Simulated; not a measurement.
# Angle-resolved view of bilayer T-GeI2, part 4 of 4

How far below the vacuum do the levels of bilayer T-GeI2 lie, and where along the normal do they sit? Spin–orbit coupling is left out of the bands unless a step names it.

DFT, PBEsol, plane-wave PAW, default files, scalar-relativistic.

So far, gap on the k-mesh (eV): step 2 (relaxing the atoms) 1.95; step 3 (bands by layer) 1.95; step 4 (field of 0.05 V/Å) 1.94; step 5 (field of 0.1 V/Å) 1.93; step 6 (field of 0.2 V/Å) 1.87.

### 7. Field of 0.3 V/Å (continued)

Electronic bands along the path, in eV, zero at the valence-band maximum; v1 is the highest filled band, c1 the lowest empty one:

```
  point     v4     v3     v2     v1    c1    c2    c3    c4
      K  -1.56  -1.51  -0.92  -0.36  2.95  2.99  3.62  3.73
halfway  -1.55  -1.17  -0.41  -0.13  2.58  2.84  3.11  3.26
      Γ  -0.96  -0.95  -0.95  -0.15  1.80  2.13  2.37  2.37
halfway  -1.33  -0.98  -0.71  -0.24  2.34  2.83  2.93  3.26
      M  -1.58  -1.44  -1.21  -0.90  2.43  2.90  3.03  3.14
halfway  -1.69  -1.51  -0.80  -0.56  2.93  3.06  3.09  3.50
      K  -1.56  -1.51  -0.92  -0.36  2.95  2.99  3.62  3.73
```

The two runs compared:

```csv
quantity,this run,base run,difference
gap on the k-mesh (eV),1.8031,1.9465,-0.143
```

The two runs differ clearly in the gap on the k-mesh: 1.80 eV against 1.95 eV.

### 8. Field of 0.4 V/Å

A field of 0.4 V/Å is put across the sheets, as a gate would, with the atoms held; the dipole correction keeps the images out.

Input file input.yaml:

```yaml
crystal:
  lattice:
    - [4.1300000002, 0.0, 0.0]
    - [-2.0650000001, 3.5766849178, 0.0]
    - [0.0, 0.0, 25.185]
  atoms:
    - { symbol: I, position: [0.3333333333, 0.6666666667, 0.7004005678] }
    - { symbol: Ge, position: [0.0, 0.0, 0.6310210216] }
    - { symbol: I, position: [0.6666666667, 0.3333333333, 0.5616307522] }
    - { symbol: I, position: [0.3333333333, 0.6666666667, 0.4383692478] }
    - { symbol: Ge, position: [0.0, 0.0, 0.3689789784] }
    - { symbol: I, position: [0.6666666667, 0.3333333333, 0.2995994322] }
kpoints:
  mp_grid: { grid: [6, 6, 1] }
  band_path:
    path:
      - [0.3333333333333, 0.3333333333333, 0.0]
      - [0.0, 0.0, 0.0]
      - [0.5, 0.0, 0.0]
      - [0.3333333333333, 0.3333333333333, 0.0]
    npoints: 16
scf:
  occupations: { method: fermi_dirac, width: 0.02 }
  n_extra_bands: 12
hamiltonian:
  xc: pbesol
  pseudopotentials: { kind: paw }
output:
  forces: true
  write_potential: true
  volumetric_format: []
  fatbands: true
efield:
  axis: 3
  dipole_correction: true
  amplitude: 0.4
```

On the command line:

```console
dft run input.yaml --threads 4 --pin off --max-ram 11264MiB --backend cpu --events-out ev --progress --plain --runs-dir out
```

Numbers of over 12 decimals in the logs are rounded to 6 here.

What it wrote:

```text
[...]
Crystal: 6 atoms, lattice volume = 372.025 Å³
Basis set: ecut = 420 eV, 7189 PW (Γ), exchange–correlation on 60×60×360 points (8 copies of the dense FFT grid, shifted against one another)
Bands: 60, of which v1, the nominal top of the filled ones, is band 48 counted from 1 (47 counted from 0)
Symmetry: 6 space group operations
k-points: 7 of 36 (time reversal used)
[...]
SCF iter  10: F=-38238.150285 eV  HF=-38238.150285 eV  |F-HF|=2.07e-8  |Δ(HF+E_count)|=   8.34e-8  Δρ=2.07e-6  dr2=3.25e-8  ethr=1.04e-10  p=0.373 e·Å  D=1.81e-1 V/Å  ΔV_dip=-4.56 eV  dr2_dipole=1.44e-10  V_vac-E_F(+/−)=6.58/2.33 eV  ⟨swp⟩=17.9  Hψ=3320  notcnv=0
SCF 1 converged in 10 iterations: F = -38238.150285 eV  dr2 = 3.25e-8
[...]
SCF converged after 10 iterations
Free energy (F): -38238.150285 eV
[...]
Internal energy: -38238.150285 eV  (E = F + TS)
E sigma→0 (E₀):  -38238.150285 eV
Fermi energy:    1.935329 eV
Dipole field:    D = 0.181223 V/Å  (p = 0.372583 e·Å, saw-weighted, corrected)
Work function:   not extracted (applied field tilts the vacuum); planar V_es + V_field profile in the machine report
[...]
--- Forces (eV/Å), atoms counted from 1 ---
  atom   1  I      0.00000000    -0.00000000     0.00686556
  atom   2  Ge     0.00000000     0.00000000     0.14371392
  atom   3  I      0.00000000     0.00000000    -0.02028112
  atom   4  I     -0.00000000    -0.00000000    -0.08301949
  atom   5  Ge     0.00000000    -0.00000000     0.07816904
  atom   6  I     -0.00000000     0.00000000    -0.12545583
  max |Σ_I F_I| component: 7.92e-6 eV/Å
--- Band table (eV; the first three rows and the last of 7) ---
  k-point 0: bands = [... 44 lower, 0.0589, 0.1100, 0.1100, 0.8836, 2.7800, 3.1861, 3.3427, 3.3427, ... 8 higher]
  k-point 1: bands = [... 44 lower, -0.2413, 0.1577, 0.6432, 1.0548, 3.1538, 3.6380, 3.6747, 3.9422, ... 8 higher]
  k-point 2: bands = [... 44 lower, -0.4719, -0.0394, -0.0387, 0.4171, 3.4583, 3.9515, 4.0549, 4.2001, ... 8 higher]
  k-point 6: bands = [... 44 lower, -0.5303, -0.4695, 0.0706, 0.6863, 3.9463, 3.9910, 4.6076, 4.7684, ... 8 higher]
```

Run time: 40 s. Hardware: 4 threads of Arm Neoverse V1, shared host; peak memory 1.1 GiB; 2.6 min of CPU time.

Numbers from this step:

| Quantity | Value |
| --- | --- |
| free energy | -38238.1503 eV |
| Fermi energy | 1.935 eV |
| gap on the k-mesh | 1.725 eV |
| gap on the path | 1.699 eV |
| least direct gap on the path | 1.896 eV |
| valence top on path | 0.0266 eV |
| dipole of the cell along the normal | 0.373 e*A |

Electronic bands along the path, in eV, zero at the valence-band maximum; v1 is the highest filled band, c1 the lowest empty one:

```
  point     v4     v3     v2     v1    c1    c2    c3    c4
      K  -1.58  -1.52  -0.98  -0.37  2.89  2.94  3.55  3.71
halfway  -1.57  -1.18  -0.49  -0.12  2.50  2.81  3.06  3.20
      Γ  -1.00  -0.94  -0.94  -0.17  1.73  2.13  2.29  2.29
halfway  -1.38  -0.98  -0.77  -0.25  2.27  2.83  2.85  3.19
      M  -1.65  -1.47  -1.21  -0.92  2.37  2.88  2.98  3.07
halfway  -1.70  -1.52  -0.88  -0.55  2.86  3.00  3.04  3.48
      K  -1.58  -1.52  -0.98  -0.37  2.89  2.94  3.55  3.71
```

Side by side:

| quantity | this run | base run | difference |
| --- | --- | --- | --- |
| gap on the k-mesh (eV) | 1.7252 | 1.9465 | -0.221 |

The two runs differ clearly in the gap on the k-mesh: 1.73 eV against 1.95 eV.

### 9. Summary of results

| Quantity | Value |
| --- | --- |
| ionisation potential | 5.56 eV |
| electron affinity (Kohn–Sham) | 3.61 eV |

**Reading.** The valence top of bilayer T-GeI2 lies 5.56 eV below the vacuum and the lowest empty level 3.61 eV. The gap on the path is indirect, from a point between K and Γ to Γ. At 21.2 eV the valence spectrum has its highest listed peaks within 10.7 eV at 0.6 eV (I 5p), 1.5 eV (I 5p), 1.9 eV (I 5p), 3.2 eV (I 5p) and 4.1 eV (I 5p). At 1486.7 eV the valence spectrum has its highest listed peaks within 13 eV at 1.5 eV (I 5p), 1.9 eV (I 5p), 3.2 eV (I 5p), 7.8 eV (Ge 4s) and 12.2 eV (I 5s), and the deeper Ge 3d line at 24.3 eV is higher still (without the spin–orbit splitting that a measurement shows). The shell named is the one with most of the intensity, cross sections included, not always the one with most states there. In the main run, from 1486.7 eV towards hard X-rays the I 5s share grows by 26 points, as its cross section falls more slowly with photon energy than those of the shells it gains on. With a field of 0.4 V/Å along the normal, the gap moves from 1.95 to 1.73 eV. The in-plane lattice is the parent's, not this functional's own, and band edges are sensitive to such strain. Semilocal functionals put filled localised shells such as Ge 3d too near the top of the filled states. Spin–orbit coupling is left out, which matters for the heavy atoms here. The affinity uses the Kohn–Sham gap, which is too small, so the true affinity is lower and the true ionisation potential usually higher.

[Logs are printed without paths, hosts, clocks, repeated set-up lines and the standing remarks that a program may print on its own settings, such as how far it seeks lower states.]

[Hosts, paths, dates, database ids (printed as entryN), source tags and the programs' standing remarks are cut or masked in the printed files.]

[Maps of the electrostatic potential energy from the program leave out the sawtooth potential of an applied field or a dipole correction, so their vacuum need not be flat; work functions include it.]
